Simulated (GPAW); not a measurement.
# How Be absorbs and reflects light

Aim: the dielectric function of Be, and the optical constants that follow from it.

Main program and level: GPAW 26.7.0; DFT, PBE, plane-wave PAW (GPAW data sets), scalar-relativistic, RPA, optical limit.

## Step 1: The structure

The structure is hexagonal, space group P6_3/mmc (No. 194). The conventional cell has a = 2.285 Å, b = 2.285 Å, c = 3.584 Å, α = 90.00°, β = 90.00°, γ = 120.00°. Nearest to Be lie 12 Be at 2.23 to 2.29 Å.

As a file:

```
Be
1.0
     2.28530    0.00000    0.00000
    -1.14265    1.97913    0.00000
     0.00000    0.00000    3.58420
Be
2
Direct
  0.66667 0.33333 0.75000
  0.33333 0.66667 0.25000
```

## Step 2: Bands for the response

The response needs many more empty bands than the density does.

This step: DFT, PBE, plane-wave PAW (GPAW data sets), scalar-relativistic, bands at fixed density (GPAW 26.7.0).

Contents of nscf.py:

```python
from ase.dft.bandgap import bandgap
from gpaw import GPAW, FermiDirac

calc = GPAW('gs.gpw').fixed_density(kpts={'size': (24, 24, 12), 'gamma': True}, nbands=23, convergence={'bands': 17},
                                    occupations=FermiDirac(0.05), txt='nscf.txt')
print('gap (eV)', bandgap(calc, output=None)[0])
print('direct gap (eV)', bandgap(calc, direct=True, output=None)[0])
print('top band over the Fermi level (eV)', min(calc.get_eigenvalues(kpt=k)[16] for k in range(len(calc.get_ibz_k_points()))) - calc.get_fermi_level())
calc.write('full.gpw', mode='all')
```

On the command line:

```
$ OMP_NUM_THREADS=1 python nscf.py
```

Numbers of over 12 decimals in the logs are rounded to 6 here.

What it wrote:

```text
Diagonalizing LCAO Hamiltonian
Converting LCAO to pw mode
convergence criteria:
- Maximum integral of absolute [eigenst]ate change: 4e-08 eV^2 / valence electron
maximum number of iterations: 150

SCF iterations
|iter     |      energy | eigst |  dens |
|iter:   1||             | +3.37 |       |
|iter:   2||             | +1.65 |       |
|iter:   3||             | -0.85 |       |
|iter:   4||             | -2.71 |       |
|iter:   5||             | -4.77 |       |
|iter:   6||             | -6.34 |       |
|iter:   7||             | -7.20 |       |
|iter:   8||             | -7.91c|       |
SCF steps: 8
  __  _  _
 | _ |_)|_||  |
 |__||  | ||/\| - 26.7.0

Versions:
  Python: 3.12.14
  ASE:    3.29.0
  Numpy:  2.5.5
  Scipy:  1.18.1
  Libxc:  7.0.0

Input parameters:
  mode=PW(ecut=500.0),
  convergence={'bands': 17},
  gpts=array([12, 12, 20]),
  kpts=MonkhorstPack(size=(24, 24, 12), gamma=True),
  maxiter=150,
  nbands=23,
  occupations=Occupations(name='fermi-dirac', width=0.05, fixmagmom=False),
  parallel={},
  xc=XC(name='PBE')

--- standard output ---
gap (eV) 0.0
direct gap (eV) 0.0
top band over the Fermi level (eV) 33.611766
```

Elapsed: 66 s, on 1 thread of Arm Neoverse V2, shared host; peak memory 0.26 GiB.

## Step 3: Dielectric function, RPA

Transitions between filled and empty bands, summed over the zone, give the optical response, so mesh, band count and broadening shape it.

The induced potential is part of this response.

This step: DFT, PBE, plane-wave PAW (GPAW data sets), scalar-relativistic, RPA, optical limit (GPAW 26.7.0).

Contents of df.py:

```python
from gpaw.response.df import DielectricFunction

df = DielectricFunction('full.gpw', frequencies={'type': 'nonlinear', 'domega0': 0.03, 'omega2': 8},
                        ecut=50,
                        eta=0.15,
                        nbands=17,
                        rate=0.05,
                        txt='df.txt')
for direction in ['x', 'z']:
    df.get_dielectric_function(xc='RPA', direction=direction, filename=f'df_{direction}.csv')
```

On the command line:

```
$ OMP_NUM_THREADS=1 python df.py
```

What it wrote:

```text
Using integrator: PointIntegrator
NonLinearFrequencyDescriptor(from 0.000 to 59.990 eV, 488 points)
Nonperiodic BCs:  [False False False]
Using integrator: PointIntegrator
NonLinearFrequencyDescriptor(from 0.000 to 59.990 eV, 488 points)
Nonperiodic BCs:  [False False False]
Using integrator: PointIntegrator

Calculating chi0 body with:
    Ground state adapter containing:
    Number of spins: 1
    Number of kpoints: 6912
    Number of irreducible kpoints: 667
    Number of completely occupied states: 1
    Number of partially occupied states: 4

    Linear response parametrization:
    q_c: [0.0, 0.0, 0.0]
    Number of frequency points: 488
    Planewave cutoff: 50.0
    Number of bands: 17
    Number of planewaves: 11
    Broadening (eta): 0.15

Integrating chi0 body.

Symmetries of q_c:
    Direct symmetries (Uq -> q): 12
    Indirect symmetries (TUq -> q): 0
In total 12 allowed symmetries.

667 groups of equivalent kpoints. 90.350116% reduction.

Integral kind: spectral function

Calculating chi0 optical extensions with:
    Ground state adapter containing:
    Number of spins: 1
    Number of kpoints: 6912
    Number of irreducible kpoints: 667
    Number of completely occupied states: 1
    Number of partially occupied states: 4

    Linear response parametrization:
    Number of frequency points: 488
    Planewave cutoff: 50.0
    Number of bands: 17
    Number of planewaves: 11
    Broadening (eta): 0.15
Integrating chi0 head and wings.

Symmetries of q_c:
    Direct symmetries (Uq -> q): 12
    Indirect symmetries (TUq -> q): 0
In total 12 allowed symmetries.

667 groups of equivalent kpoints. 90.350116% reduction.

Integral kind: spectral function wings

Calculating drude chi0 with:
    Number of frequency points:488
    Plasma frequency decay rate: 0.05 eV

    Ground state adapter containing:
    Number of spins: 1
    Number of kpoints: 6912
    Number of irreducible kpoints: 667
    Number of completely occupied states: 1
    Number of partially occupied states: 4

Symmetries of q_c:
    Direct symmetries (Uq -> q): 12
    Indirect symmetries (TUq -> q): 0
In total 12 allowed symmetries.

667 groups of equivalent kpoints. 90.350116% reduction.

Integral kind: intraband
Plasma frequency:
[[4.36-0.j 0.  -0.j 0.  +0.j]
 [0.  -0.j 4.36-0.j 0.  +0.j]
 [0.  +0.j 0.  +0.j 1.91+0.j]]
```

Run time: 12 s. Hardware: 1 thread; peak memory 0.15 GiB.

The Im ε has structure finer than the step of the table below, so its rows give means over 0.5 eV, whole bins alone (the curve runs from 0.305 to 14.0 eV). Peaks (eV: height): E ∥ x 2.13: 27.4, 3.47: 19.4.

Sum at mesh points, not converged in k. Im ε against photon energy; means over each step:

| photon energy (eV) | E ∥ x | E ∥ z |
| --- | --- | --- |
| 1.0 | 5.47 | 33.2 |
| 1.5 | 10.6 | 23.6 |
| 2.0 | 19.4 | 18.5 |
| 2.5 | 19.4 | 17.8 |
| 3.0 | 14.1 | 14.3 |
| 3.5 | 18.0 | 17.8 |
| 4.0 | 17.0 | 16.3 |
| 4.5 | 16.9 | 16.7 |
| 5.0 | 14.2 | 14.8 |
| 5.5 | 8.84 | 11.3 |
| 6.0 | 6.70 | 8.37 |
| 6.5 | 4.80 | 4.88 |
| 7.0 | 4.02 | 4.07 |
| 7.5 | 3.52 | 3.71 |
| 8.0 | 2.78 | 3.62 |
| 8.5 | 2.16 | 2.75 |
| 9.0 | 1.68 | 1.72 |
| 9.5 | 1.40 | 1.78 |
| 10.0 | 1.22 | 1.52 |
| 10.5 | 1.00 | 1.46 |
| 11.0 | 0.867 | 1.17 |
| 11.5 | 0.774 | 0.705 |
| 12.0 | 0.637 | 0.636 |
| 12.5 | 0.585 | 0.546 |
| 13.0 | 0.531 | 0.503 |
| 13.5 | 0.526 | 0.588 |

Values under 1 per cm are given as 1; sum at mesh points, not converged in k. Absorption coefficient against photon energy:

| photon energy (eV) | E ∥ x (1/cm) | E ∥ z (1/cm) |
| --- | --- | --- |
| 0.492 | 3.8e5 | 2.4e5 |
| 1.010 | 99032 | 3.6e5 |
| 1.486 | 1.8e5 | 5.1e5 |
| 1.985 | 3.7e5 | 4.5e5 |
| 2.508 | 7.1e5 | 6.4e5 |
| 3.018 | 6.7e5 | 6.6e5 |
| 3.510 | 1.0e6 | 1.0e6 |
| 3.980 | 1.1e6 | 1.1e6 |
| 4.516 | 1.4e6 | 1.4e6 |
| 4.981 | 1.8e6 | 1.6e6 |
| 5.515 | 1.7e6 | 1.8e6 |
| 6.021 | 1.7e6 | 1.9e6 |
| 6.494 | 1.6e6 | 1.8e6 |
| 6.985 | 1.6e6 | 1.6e6 |
| 7.496 | 1.7e6 | 1.7e6 |
| 8.026 | 1.6e6 | 1.7e6 |
| 8.516 | 1.6e6 | 1.8e6 |
| 9.023 | 1.6e6 | 1.6e6 |
| 9.483 | 1.5e6 | 1.6e6 |
| 10.026 | 1.5e6 | 1.6e6 |
| 10.519 | 1.4e6 | 1.6e6 |
| 11.029 | 1.4e6 | 1.7e6 |
| 11.479 | 1.3e6 | 1.6e6 |
| 12.023 | 1.3e6 | 1.5e6 |
| 12.504 | 1.2e6 | 1.4e6 |
| 13.000 | 1.2e6 | 1.3e6 |
| 13.512 | 1.1e6 | 1.2e6 |

The Im ε, E ∥ x has structure finer than the step of the table below, so its rows give means over 0.5 eV, whole bins alone (the curve runs from 0.305 to 14.0 eV). Peaks (eV: height): without local fields 2.13: 27.5, 3.47: 19.4; with local fields 2.13: 27.4, 3.47: 19.4.

Sum at mesh points, not converged in k. Im ε, E ∥ x against photon energy; means over each step:

| photon energy (eV) | without local fields | with local fields |
| --- | --- | --- |
| 1.0 | 5.51 | 5.47 |
| 1.5 | 10.6 | 10.6 |
| 2.0 | 19.5 | 19.4 |
| 2.5 | 19.5 | 19.4 |
| 3.0 | 14.1 | 14.1 |
| 3.5 | 18.0 | 18.0 |
| 4.0 | 16.9 | 17.0 |
| 4.5 | 16.9 | 16.9 |
| 5.0 | 14.1 | 14.2 |
| 5.5 | 8.82 | 8.84 |
| 6.0 | 6.72 | 6.70 |
| 6.5 | 4.80 | 4.80 |
| 7.0 | 4.02 | 4.02 |
| 7.5 | 3.53 | 3.52 |
| 8.0 | 2.79 | 2.78 |
| 8.5 | 2.17 | 2.16 |
| 9.0 | 1.68 | 1.68 |
| 9.5 | 1.40 | 1.40 |
| 10.0 | 1.22 | 1.22 |
| 10.5 | 1.00 | 1.00 |
| 11.0 | 0.872 | 0.867 |
| 11.5 | 0.778 | 0.774 |
| 12.0 | 0.641 | 0.637 |
| 12.5 | 0.590 | 0.585 |
| 13.0 | 0.535 | 0.531 |
| 13.5 | 0.535 | 0.526 |

Sum at mesh points, not converged in k. Reflectivity at normal incidence against photon energy; read off at these points:

| photon energy (eV) | E ∥ x (%) | E ∥ z (%) |
| --- | --- | --- |
| 0.500 | 93.0 | 66.2 |
| 0.750 | 80.9 | 68.8 |
| 1.000 | 22.6 | 57.5 |
| 1.250 | 36.9 | 56.8 |
| 1.500 | 40.4 | 55.8 |
| 1.750 | 41.5 | 45.4 |
| 2.000 | 50.3 | 46.1 |
| 2.250 | 53.2 | 52.4 |
| 2.500 | 50.2 | 46.9 |
| 2.750 | 44.9 | 46.4 |
| 3.000 | 43.0 | 42.5 |
| 3.250 | 44.9 | 45.8 |
| 3.500 | 50.0 | 51.2 |
| 3.750 | 48.3 | 47.2 |
| 4.000 | 50.2 | 49.7 |
| 4.250 | 51.3 | 49.1 |
| 4.500 | 54.3 | 53.9 |
| 4.750 | 55.0 | 53.0 |
| 5.000 | 63.0 | 57.3 |
| 5.077 | 64.1 | 58.1 |
| 5.250 | 62.2 | 57.9 |
| 5.500 | 60.8 | 60.5 |
| 5.750 | 60.2 | 60.7 |
| 6.000 | 62.2 | 62.7 |
| 6.177 | 65.1 | 66.3 |
| 6.250 | 64.0 | 67.2 |
| 6.500 | 59.8 | 67.6 |
| 6.750 | 60.9 | 63.6 |
| 7.000 | 57.9 | 58.9 |
| 7.250 | 57.1 | 58.0 |
| 7.500 | 60.4 | 58.4 |
| 7.612 | 62.1 | 58.4 |
| 7.750 | 60.4 | 56.6 |
| 8.000 | 60.3 | 54.5 |
| 8.250 | 58.6 | 57.3 |
| 8.454 | 65.0 | 65.0 |
| 8.500 | 65.0 | 65.4 |
| 8.750 | 63.6 | 68.0 |
| 9.000 | 62.1 | 65.8 |
| 9.250 | 60.8 | 60.4 |
| 9.500 | 62.2 | 57.1 |
| 9.750 | 61.1 | 59.9 |
| 10.000 | 59.9 | 59.2 |
| 10.250 | 60.0 | 57.3 |
| 10.500 | 61.3 | 56.7 |
| 10.750 | 58.5 | 55.8 |
| 11.000 | 59.7 | 64.2 |
| 11.250 | 59.6 | 70.1 |
| 11.500 | 56.0 | 68.9 |
| 11.750 | 56.0 | 66.1 |
| 12.000 | 59.8 | 64.8 |
| 12.250 | 58.2 | 65.5 |
| 12.500 | 51.8 | 63.1 |
| 12.750 | 51.4 | 60.9 |
| 13.000 | 52.6 | 60.6 |
| 13.250 | 49.3 | 55.0 |
| 13.500 | 44.0 | 48.1 |
| 13.750 | 42.9 | 50.8 |

The loss function −Im 1/ε at q → 0 has structure finer than the step of the table below, so its rows give means over 0.25 eV, whole bins alone (the curve runs from 0.305 to 14.0 eV). Peaks (eV: height): E ∥ x 0.911: 0.224; E ∥ z 13.425: 0.711.

Sum at mesh points, not converged in k. Table of loss function −Im 1/ε at q → 0 by energy loss; means over each step:

| energy loss (eV) | E ∥ x | E ∥ z |
| --- | --- | --- |
| 0.50 | 0.00540 | 0.0159 |
| 0.75 | 0.0476 | 0.0185 |
| 1.00 | 0.128 | 0.0348 |
| 1.25 | 0.0406 | 0.0330 |
| 1.50 | 0.0326 | 0.0410 |
| 1.75 | 0.0303 | 0.0552 |
| 2.00 | 0.0235 | 0.0441 |
| 2.25 | 0.0370 | 0.0441 |
| 2.50 | 0.0494 | 0.0558 |
| 2.75 | 0.0634 | 0.0615 |
| 3.00 | 0.0609 | 0.0650 |
| 3.25 | 0.0497 | 0.0500 |
| 3.50 | 0.0505 | 0.0529 |
| 3.75 | 0.0586 | 0.0629 |
| 4.00 | 0.0580 | 0.0589 |
| 4.25 | 0.0568 | 0.0601 |
| 4.50 | 0.0587 | 0.0579 |
| 4.75 | 0.0569 | 0.0614 |
| 5.00 | 0.0517 | 0.0591 |
| 5.25 | 0.0640 | 0.0637 |
| 5.50 | 0.0709 | 0.0640 |
| 5.75 | 0.0777 | 0.0683 |
| 6.00 | 0.0765 | 0.0671 |
| 6.25 | 0.0847 | 0.0649 |
| 6.50 | 0.100 | 0.0743 |
| 6.75 | 0.104 | 0.0939 |
| 7.00 | 0.120 | 0.113 |
| 7.25 | 0.125 | 0.120 |
| 7.50 | 0.118 | 0.124 |
| 7.75 | 0.128 | 0.139 |
| 8.00 | 0.138 | 0.146 |
| 8.25 | 0.142 | 0.128 |
| 8.50 | 0.131 | 0.110 |
| 8.75 | 0.149 | 0.114 |
| 9.00 | 0.167 | 0.139 |
| 9.25 | 0.181 | 0.177 |
| 9.50 | 0.184 | 0.194 |
| 9.75 | 0.211 | 0.187 |
| 10.00 | 0.225 | 0.205 |
| 10.25 | 0.236 | 0.223 |
| 10.50 | 0.251 | 0.237 |
| 10.75 | 0.287 | 0.234 |
| 11.00 | 0.293 | 0.187 |
| 11.25 | 0.329 | 0.177 |
| 11.50 | 0.385 | 0.209 |
| 11.75 | 0.393 | 0.251 |
| 12.00 | 0.394 | 0.281 |
| 12.25 | 0.477 | 0.303 |
| 12.50 | 0.610 | 0.360 |
| 12.75 | 0.621 | 0.411 |
| 13.00 | 0.690 | 0.479 |
| 13.25 | 0.827 | 0.612 |
| 13.50 | 0.973 | 0.698 |
| 13.75 | 1.01 | 0.625 |

From ε follow the optical constants at some laser and lamp lines:

| wavelength (nm) | n x | k x | R (%) x | 1/α x | n z | k z | R (%) z | 1/α z |
| --- | --- | --- | --- | --- | --- | --- | --- | --- |
| 1064 | 3.44 | 0.993 | 33.5 | 85 nm | 4.43 | 3.096 | 54.6 | 27 nm |
| 800 | 4.17 | 1.372 | 41.7 | 46 nm | 3.50 | 3.332 | 55.4 | 19 nm |
| 633 | 4.99 | 1.656 | 48.3 | 30 nm | 3.73 | 2.235 | 45.5 | 23 nm |
| 450 | 3.01 | 2.387 | 44.7 | 15 nm | 3.06 | 2.516 | 46.3 | 14 nm |
| 405 | 3.22 | 2.101 | 42.0 | 15 nm | 3.15 | 2.079 | 41.5 | 16 nm |
| 308 | 3.00 | 2.846 | 50.2 | 8.6 nm | 3.03 | 2.830 | 50.0 | 8.7 nm |
| 193 | 1.00 | 2.462 | 60.1 | 6.2 nm | 0.91 | 2.778 | 67.9 | 5.5 nm |

In reflection the computed colour is faintly yellow-green: x = 0.317, y = 0.344, luminous reflectivity 51 %.

## Step 4: Summary of results

What this shows: At this level (PBE, RPA) Be is a metal. The mesh is too coarse to trust the carriers' weight, the reflectivity or the colour to better than tens of per cent. In reflection the computed colour is faintly yellow-green: x = 0.317, y = 0.344, luminous reflectivity 51 %. The carriers' damping of 0.05 eV is typed, not computed; it shapes the response at the lowest energies. GPAW's carrier term has the form −ωp²/(ω + i·rate)², which damps like twice the rate and fails at low energy, so the curves leave the lowest energies out. The sum runs over mesh points 0.15 Å⁻¹ apart with no interpolation, so peaks are partly noise of the mesh, and the Drude plasma energy, a sum over the Fermi surface, isn't converged.

[Machine, clock and banner lines and Python warnings are left out of the logs.]

[Logs are printed without paths, hosts, clocks, repeated set-up lines and the standing remarks that a program may print on its own settings, such as how far it seeks lower states.]

[Hosts, paths, dates, database ids (printed as entryN), source tags and the programs' standing remarks are cut or masked in the printed files.]
